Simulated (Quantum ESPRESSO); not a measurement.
# Magnetic state of CeO from several starts, part 2 of 3

Aim: find out which collinear order of CeO costs least.

Quantum ESPRESSO 7.5; PBE with U = 6 eV on Ce f (atomic projectors); plane waves with SSSP 1.3 efficiency PBE potentials, no spin-orbit coupling.

So far, absolute magnetization (μB): step 2 (run 1, typed as ferro +) 0.377.

## (3) Start 2: antiferro q=(0,1/2,1/2) +−

This order needs a doubled cell of 4 atoms. The wavevector q is in fractions of the reciprocal vectors of the crystal's primitive cell, as the cells of these inputs are built from it; moments change sign between cells as cos(2π q·R).

pw.in

```
&CONTROL
  calculation = 'scf'
  prefix = 'pwscf'
  outdir = './tmp'
  pseudo_dir = './pseudo'
  disk_io = 'nowf'
/
&SYSTEM
  ibrav = 0
  celldm(1) = 8
  nat = 4
  ntyp = 3
  ecutwfc = 55
  ecutrho = 440
  nbnd = 26
  occupations = 'smearing'
  smearing = 'mv'
  degauss = 0.01984463
  nspin = 2
  starting_magnetization(1) = 0.0833
  starting_magnetization(2) = -0.0833
  starting_magnetization(3) = 0
/
&ELECTRONS
  conv_thr = 8d-09
  electron_maxstep = 150
  mixing_beta = 0.3
  startingwfc = 'atomic'
/
ATOMIC_SPECIES
Ce1   140.1160 Ce.paw.z_12.atompaw.wentzcovitch.v1.2.upf
Ce2   140.1160 Ce.paw.z_12.atompaw.wentzcovitch.v1.2.upf
O      15.9990 O.pbe-n-kjpaw_psl.0.1.UPF
CELL_PARAMETERS alat
   0.0000000000000    0.5865571568083    0.5865571568083
   1.1731143136166    0.0000000000000    1.1731143136166
   1.1731143136166    0.5865571568083    0.5865571568083
ATOMIC_POSITIONS crystal
Ce1     0.0000000000    0.0000000000    0.0000000000
Ce2     0.0000000000    0.5000000000    0.0000000000
O       0.5000000000    0.0000000000    0.5000000000
O       0.5000000000    0.5000000000    0.5000000000
K_POINTS automatic
10 5 10 0 0 0
HUBBARD {atomic}
U Ce1-4f 6.0000
U Ce2-4f 6.0000
```

Run with:

```bash
OMP_NUM_THREADS=1 mpirun -n 2 pw.x -nk 2 -in pw.in > pw.out
```

The log of the run:

```text
[banner, memory and clock lines left out]
Program PWSCF v.7.5 starts

     file Ce.paw.z_12.atompaw.wentzcovitch.v1.2.upf: wavefunction(s)  6S 0P 5D 0D 4F 0F renormalized
     file Ce.paw.z_12.atompaw.wentzcovitch.v1.2.upf: wavefunction(s)  6S 0P 5D 0D 4F 0F renormalized
     file O.pbe-n-kjpaw_psl.0.1.UPF: wavefunction(s)  2P renormalized
     Message from routine setup:
     using ibrav=0 with symmetry is DISCOURAGED, use correct ibrav instead

     bravais-lattice index     =            0
     lattice parameter (alat)  =       8.0000  a.u.
     unit-cell volume          =     413.2958 (a.u.)^3
     number of atoms/cell      =            4
     number of atomic types    =            3
     number of electrons       =        36.00
     number of Kohn-Sham states=           26
     kinetic-energy cutoff     =      55.0000  Ry
     charge density cutoff     =     440.0000  Ry
     scf convergence threshold =      8.0E-09
     mixing beta               =       0.3000
     number of iterations used =            8  plain     mixing
     Exchange-correlation= SLA  PW   PBX  PBC
                           (   1   4   3   4   0   0   0)
     Hubbard projectors: atomic
     Hubbard parameters of DFT+U (Dudarev formulation) in eV:
     U(Ce1-4f) =  6.0000
     U(Ce2-4f) =  6.0000

     Internal variables: lda_plus_u =T, lda_plus_u_kind = 0

     Internal variables: orbital_resolved =F, hub_pot_fix =F, apply_U = F

     celldm(1)=   8.000000  celldm(2)=   0.000000  celldm(3)=   0.000000
     celldm(4)=   0.000000  celldm(5)=   0.000000  celldm(6)=   0.000000

     crystal axes: (cart. coord. in units of alat)
               a(1) = (   0.000000   0.586557   0.586557 )
               a(2) = (   1.173114   0.000000   1.173114 )
               a(3) = (   1.173114   0.586557   0.586557 )

     reciprocal axes: (cart. coord. in units 2 pi/alat)
               b(1) = ( -0.852432  0.852432  0.852432 )
               b(2) = ( -0.000000 -0.852432  0.852432 )
               b(3) = (  0.852432  0.852432 -0.852432 )

     PseudoPot. # 1 for Ce read from file:
     Ce.paw.z_12.atompaw.wentzcovitch.v1.2.upf
     Pseudo is Projector augmented-wave + core cor, Zval = 12.0

     PseudoPot. # 2 for Ce read from file:
     Ce.paw.z_12.atompaw.wentzcovitch.v1.2.upf
     Pseudo is Projector augmented-wave + core cor, Zval = 12.0

     PseudoPot. # 3 for O  read from file:
     O.pbe-n-kjpaw_psl.0.1.UPF
     Pseudo is Projector augmented-wave + core cor, Zval =  6.0

     atomic species   valence    mass     pseudopotential
     Ce1              12.00   140.11600     Ce( 1.00)
     Ce2              12.00   140.11600     Ce( 1.00)
     O                 6.00    15.99900     O ( 1.00)

     Starting magnetic structure
     atomic species   magnetization
     Ce1             0.083
     Ce2            -0.083
     O               0.000

     16 Sym. Ops., with inversion, found

   Cartesian axes

     site n.     atom                  positions (alat units)
         1        Ce1    tau(   1) = (   0.0000000   0.0000000   0.0000000  )
         2        Ce2    tau(   2) = (   0.5865572   0.0000000   0.5865572  )
         3        O      tau(   3) = (   0.5865572   0.5865572   0.5865572  )
         4        O      tau(   4) = (   1.1731143   0.5865572   1.1731143  )

     number of k points=    63  Marzari-Vanderbilt smearing, width (Ry)=  0.0198
                       cart. coord. in units 2pi/alat
        k(    1) = (   0.0000000   0.0000000   0.0000000), wk =   0.0020000
        k(    2) = (   0.0852432   0.0852432  -0.0852432), wk =   0.0160000
        k(    3) = (   0.1704864   0.1704864  -0.1704864), wk =   0.0160000
        k(    4) = (   0.2557296   0.2557296  -0.2557296), wk =   0.0160000
        k(    5) = (   0.3409727   0.3409727  -0.3409727), wk =   0.0160000
        [... 58 further k-points ...]

     Dense  grid:    64515 G-vectors     FFT dimensions: (  45,  90,  80)

     Smooth grid:    22725 G-vectors     FFT dimensions: (  32,  64,  60)

     Generating pointlists ...
     new r_m :   0.2420 (alat units)  1.9356 (a.u.) for type    1
     new r_m :   0.2420 (alat units)  1.9356 (a.u.) for type    2
     new r_m :   0.2420 (alat units)  1.9356 (a.u.) for type    3

     Initial potential from superposition of free atoms

     starting charge      35.9860, renormalised to      36.0000

     STARTING HUBBARD OCCUPATIONS:

     =================== HUBBARD OCCUPATIONS ===================
     ------------------------ ATOM    1 ------------------------
     Tr[ns(  1)] (up, down, total) =   1.00000  0.00000  1.00000
     Atomic magnetic moment for atom   1 =   1.00000
     [... lines left out ...]
     ------------------------ ATOM    2 ------------------------
     Tr[ns(  2)] (up, down, total) =   0.00000  1.00000  1.00000
     Atomic magnetic moment for atom   2 =  -1.00000
     [... lines left out ...]
     Number of occupied Hubbard levels =    2.0000

     Atomic wfc used for Hubbard projectors are NOT orthogonalized

     Starting wfcs are   72 atomic wfcs
     Checking if some PAW data can be deallocated...

     Self-consistent Calculation

     iteration #  1     ecut=    55.00 Ry     beta= 0.30
     Davidson diagonalization with overlap
     ethr =  1.00E-02,  avg # of iterations =  1.6

     =================== HUBBARD OCCUPATIONS ===================
     ------------------------ ATOM    1 ------------------------
     Tr[ns(  1)] (up, down, total) =   0.15667  0.10889  0.26556
     Atomic magnetic moment for atom   1 =   0.04778
     [... lines left out ...]
     ------------------------ ATOM    2 ------------------------
     Tr[ns(  2)] (up, down, total) =   0.10889  0.15667  0.26556
     Atomic magnetic moment for atom   2 =  -0.04778
     [... lines left out ...]
     Number of occupied Hubbard levels =    0.5311

     total energy              =   -1047.03345496 Ry
     estimated scf accuracy    <       2.02349148 Ry

     total magnetization       =    -0.00 Bohr mag/cell
     absolute magnetization    =     0.32 Bohr mag/cell

     iteration #  2     ecut=    55.00 Ry     beta= 0.30
     Davidson diagonalization with overlap
     ethr =  5.62E-03,  avg # of iterations =  2.1

     total energy              =   -1047.42697692 Ry
     estimated scf accuracy    <       0.08150033 Ry

     total magnetization       =    -0.00 Bohr mag/cell
     absolute magnetization    =     1.33 Bohr mag/cell

     [... further iterations left out ...]

     iteration # 94     ecut=    55.00 Ry     beta= 0.30
     Davidson diagonalization with overlap
     ethr =  4.77E-11,  avg # of iterations =  5.6

     negative rho (up, down):  1.959E-03 2.401E-03

     total energy              =   -1047.50192395 Ry
     estimated scf accuracy    <       0.00000001 Ry

     total magnetization       =     0.06 Bohr mag/cell
     absolute magnetization    =     1.48 Bohr mag/cell

     iteration # 95     ecut=    55.00 Ry     beta= 0.30
     Davidson diagonalization with overlap
     ethr =  4.06E-11,  avg # of iterations =  4.3

     negative rho (up, down):  1.959E-03 2.401E-03

     Magnetic moment per site  (integrated on atomic sphere of radius R)
     atom   1 (R=0.242)  charge=  7.7212  magn=  0.6827
     atom   2 (R=0.242)  charge=  7.7070  magn= -0.6192
     atom   3 (R=0.242)  charge=  6.4878  magn=  0.0065
     atom   4 (R=0.242)  charge=  6.4889  magn= -0.0150

     End of self-consistent calculation

     =================== HUBBARD OCCUPATIONS ===================
     ------------------------ ATOM    1 ------------------------
     Tr[ns(  1)] (up, down, total) =   0.92328  0.15760  1.08087
     Atomic magnetic moment for atom   1 =   0.76568
     [... lines left out ...]
     ------------------------ ATOM    2 ------------------------
     Tr[ns(  2)] (up, down, total) =   0.16957  0.89148  1.06105
     Atomic magnetic moment for atom   2 =  -0.72190
     [... lines left out ...]
     Number of occupied Hubbard levels =    2.1419

     Number of k-points >= 100: set verbosity='high' to print the bands.

     the Fermi energy is    17.1568 ev

!    total energy              =   -1047.50192395 Ry
     total all-electron energy =     -1265.195709 Ry
     estimated scf accuracy    <          7.1E-09 Ry
     smearing contrib. (-TS)   =      -0.00575858 Ry
     internal energy E=F+TS    =   -1047.49616537 Ry

     The total energy is F=E-TS. E is the sum of the following terms:
     one-electron contribution =       4.34740134 Ry
     hartree contribution      =      28.37990962 Ry
     xc contribution           =     -42.72205652 Ry
     ewald contribution        =    -209.31393841 Ry
     Hubbard energy            =       0.37764909 Ry
     one-center paw contrib.   =    -828.56513049 Ry

     total magnetization       =     0.06 Bohr mag/cell
     absolute magnetization    =     1.48 Bohr mag/cell

     convergence has been achieved in  95 iterations
```

Wall time 28 min (2 MPI ranks of Arm Neoverse V1, shared host); peak memory 1 GiB.

Spin moment in the atom's sphere by atom:

```tsv
atom	spin moment in the atom's sphere (μB)
Ce1	0.683
Ce2	-0.619
O3	0.006
O4	-0.015
```

Numbers from this step:

```yaml
smearing_term_ts: 0.07835 eV
magnetization: 0.059 μB
absolute_magnetization: 1.475 μB
final_state: antiferromagnetic
```

Spin density in the ac plane of the conventional cell at fractional y = 0.000, with atoms of Ce and O within 0.2 Å of it.

Ten even steps from '0' (-8.79 × 1e-1 e/Å³) to '9' (9.64 × 1e-1 e/Å³), each cell a mean:
```
96544444444557
65444444444445
54444444444445
44444444444444
44444444444444
44444432444444
44444300244444
44444310344444
44444433444444
44444444444444
44444444444444
54444444444445
75444444444456
97544444444568
```
Columns run along a (5.0 Å), rows up along c (5.0 Å), edges of the conventional cell, whose origin can differ from the input's. Atoms in or near the plane, at fractional coordinates: Ce at (0.00, 0.00), Ce at (0.50, 0.50), O at (0.50, 0.00), O at (0.00, 0.50).

Valence density in the ac plane of the conventional cell at fractional y = 0.000, with atoms of Ce and O within 0.2 Å of it. It is the smooth field of the valence electrons, not physical close to the nuclei.

Values in e/Å³, 14 rows by 14 columns, each cell a mean:
```
1.5 2.0 1.4 0.5 0.4 1.5 4.6 5.5 2.9 0.7 0.3 0.9 1.9 1.8
2.1 1.6 0.8 0.3 0.3 0.6 1.5 1.9 1.0 0.4 0.2 0.5 1.3 1.9
1.0 0.7 0.3 0.2 0.2 0.3 0.4 0.5 0.3 0.2 0.1 0.2 0.5 0.9
0.4 0.3 0.2 0.1 0.2 0.3 0.5 0.5 0.4 0.2 0.1 0.1 0.2 0.3
0.8 0.5 0.3 0.2 0.3 0.8 1.4 1.5 1.1 0.5 0.2 0.2 0.4 0.7
3.6 1.8 0.5 0.3 0.7 1.6 2.0 2.0 1.9 1.1 0.4 0.3 1.0 2.9
6.2 3.6 0.8 0.4 1.0 2.0 1.5 1.0 2.0 1.5 0.5 0.5 1.9 5.5
5.5 2.9 0.7 0.3 0.9 1.9 1.8 1.5 2.0 1.4 0.5 0.4 1.5 4.6
1.9 1.0 0.4 0.2 0.5 1.3 1.9 2.0 1.6 0.8 0.3 0.3 0.6 1.5
0.5 0.3 0.2 0.1 0.2 0.5 0.9 1.0 0.7 0.3 0.2 0.2 0.3 0.4
0.5 0.4 0.2 0.1 0.1 0.2 0.3 0.4 0.3 0.2 0.1 0.2 0.3 0.5
1.6 1.1 0.5 0.2 0.2 0.4 0.7 0.8 0.5 0.3 0.2 0.3 0.8 1.4
2.1 1.9 1.1 0.4 0.3 1.0 2.9 3.6 1.8 0.5 0.3 0.7 1.6 2.0
1.0 2.1 1.6 0.5 0.5 1.9 5.5 6.1 3.6 0.8 0.4 1.0 2.1 1.5
```
Columns run along a (5.0 Å), rows up along c (5.0 Å), edges of the conventional cell, whose origin can differ from the input's. Atoms in or near the plane, at fractional coordinates: Ce at (0.00, 0.00), Ce at (0.50, 0.50), O at (0.50, 0.00), O at (0.00, 0.50).

## (4) Run 3 (antiferro q=(0,0,1/2) +−)

This order needs a doubled cell of 4 atoms.

pw.in: that of step 3 with these lines changed.

```diff
@@ -35,11 +35,11 @@
    0.0000000000000    0.5865571568083    0.5865571568083
-   1.1731143136166    0.0000000000000    1.1731143136166
-   1.1731143136166    0.5865571568083    0.5865571568083
+   0.5865571568083    0.0000000000000    0.5865571568083
+   1.1731143136166    1.1731143136166    0.0000000000000
 ATOMIC_POSITIONS crystal
 Ce1     0.0000000000    0.0000000000    0.0000000000
-Ce2     0.0000000000    0.5000000000    0.0000000000
-O       0.5000000000    0.0000000000    0.5000000000
-O       0.5000000000    0.5000000000    0.5000000000
+Ce2     0.0000000000    0.0000000000    0.5000000000
+O       0.5000000000    0.5000000000    0.2500000000
+O       0.5000000000    0.5000000000    0.7500000000
 K_POINTS automatic
-10 5 10 0 0 0
+10 10 5 0 0 0
 HUBBARD {atomic}
```

The log of the run:

```text
     [... lines left out ...]
Program PWSCF v.7.5 starts
     [... lines left out ...]
     number of atoms/cell      =            4
     [... lines left out ...]
     number of electrons       =        36.00
     number of Kohn-Sham states=           26
     kinetic-energy cutoff     =      55.0000  Ry
     charge density cutoff     =     440.0000  Ry
     scf convergence threshold =      8.0E-09
     [... lines left out ...]
     12 Sym. Ops., with inversion, found
     [... lines left out ...]
     number of k points=    58  Marzari-Vanderbilt smearing, width (Ry)=  0.0198
     [... lines left out ...]
     iteration #127     ecut=    55.00 Ry     beta= 0.30
     [... lines left out ...]
     Magnetic moment per site  (integrated on atomic sphere of radius R)
     atom   1 (R=0.242)  charge=  7.7251  magn=  0.7453
     atom   2 (R=0.242)  charge=  7.7327  magn= -0.7471
     atom   3 (R=0.242)  charge=  6.4901  magn= -0.0018
     atom   4 (R=0.242)  charge=  6.4901  magn= -0.0018
     [... lines left out ...]
     Tr[ns(  1)] (up, down, total) =   0.94384  0.14975  1.09359
     [... lines left out ...]
     Tr[ns(  2)] (up, down, total) =   0.14644  0.98735  1.13379
     [... lines left out ...]
     the Fermi energy is    17.1030 ev
!    total energy              =   -1047.51212390 Ry
     [... lines left out ...]
     estimated scf accuracy    <          6.4E-09 Ry
     smearing contrib. (-TS)   =      -0.00372206 Ry
     [... lines left out ...]
     total magnetization       =     0.04 Bohr mag/cell
     absolute magnetization    =     1.85 Bohr mag/cell
     convergence has been achieved in 127 iterations
```

Run time: 25 min. Hardware: 2 MPI ranks; peak memory 1 GiB; 50 min of CPU time.

Spin moment in the atom's sphere by atom:

```tsv
atom	spin moment in the atom's sphere (μB)
Ce1	0.745
Ce2	-0.747
O3	-0.002
O4	-0.002
```

Read from the output:

| Item | Value |
| --- | --- |
| smearing term TS | 0.05064 eV |
| magnetization | 0.043 μB |
| absolute magnetization | 1.85 μB |
| final state | antiferromagnetic |

## (5) Run 4, typed as no spin polarisation

pw.in

```
&CONTROL
  calculation = 'scf'
  prefix = 'pwscf'
  outdir = './tmp'
  pseudo_dir = './pseudo'
  disk_io = 'nowf'
/
&SYSTEM
  ibrav = 0
  celldm(1) = 8
  nat = 2
  ntyp = 2
  ecutwfc = 55
  ecutrho = 440
  nbnd = 15
  occupations = 'smearing'
  smearing = 'mv'
  degauss = 0.01984463
/
&ELECTRONS
  conv_thr = 4d-09
  electron_maxstep = 150
  mixing_beta = 0.3
  startingwfc = 'atomic'
/
ATOMIC_SPECIES
Ce    140.1160 Ce.paw.z_12.atompaw.wentzcovitch.v1.2.upf
O      15.9990 O.pbe-n-kjpaw_psl.0.1.UPF
CELL_PARAMETERS alat
   0.0000000000000    0.5865571568083    0.5865571568083
   0.5865571568083    0.0000000000000    0.5865571568083
   0.5865571568083    0.5865571568083    0.0000000000000
ATOMIC_POSITIONS crystal
Ce      0.0000000000    0.0000000000    0.0000000000
O       0.5000000000    0.5000000000    0.5000000000
K_POINTS automatic
10 10 10 0 0 0
HUBBARD {atomic}
U Ce-4f 6.0000
```

The log of the run:

```text
     [... lines left out ...]
Program PWSCF v.7.5 starts
     [... lines left out ...]
     number of atoms/cell      =            2
     [... lines left out ...]
     number of electrons       =        18.00
     number of Kohn-Sham states=           15
     kinetic-energy cutoff     =      55.0000  Ry
     charge density cutoff     =     440.0000  Ry
     scf convergence threshold =      4.0E-09
     [... lines left out ...]
     48 Sym. Ops., with inversion, found
     [... lines left out ...]
     number of k points=    47  Marzari-Vanderbilt smearing, width (Ry)=  0.0198
     [... lines left out ...]
     iteration #150     ecut=    55.00 Ry     beta= 0.30
     [... lines left out ...]
     estimated scf accuracy    <       0.00687066 Ry
     [... lines left out ...]
     convergence NOT achieved after 150 iterations: stopping
[key lines of the parts left out:]
total energy              =    -523.73082472 Ry
```

The job ended after 4.5 min (2 MPI ranks; peak memory 0.45 GiB).

Residual by cycle:

cycle, log10 residual and a bar from the least value:
```
        1        1.1 ##############################
       15       -1.5 ####
       28       -1.8 ##
       42       -1.8 ##
       55       -1.8 ##
       69       -1.6 ###
       82       -0.9 ##########
       96       -0.7 ############
      109       -1.3 #######
      123       -1.9 
      136        0.8 ###########################
      150       -1.0 #########
```

No converged result was reached; the numbers in the log don't describe the system.

After 150 cycles the residual stands at 0.093, against 0.041 at cycle 76 and a least value of 0.0060. The cap of 150 cycles in the input ended the loop.

(Part 2 of 3 ends here.)

[Logs and program files are shortened in this print: banners, set-up blocks, solver, clock and traceback lines can be left out without a mark of their own.]

[Logs are printed without paths, hosts, clocks, repeated set-up lines and the standing remarks that a program may print on its own settings, such as how far it seeks lower states.]

[Hosts, paths, dates, database ids (printed as entryN), source tags and the programs' standing remarks are cut or masked in the printed files.]

[Where a cell is said to come from a database of computed structures, the database is the Materials Project.]
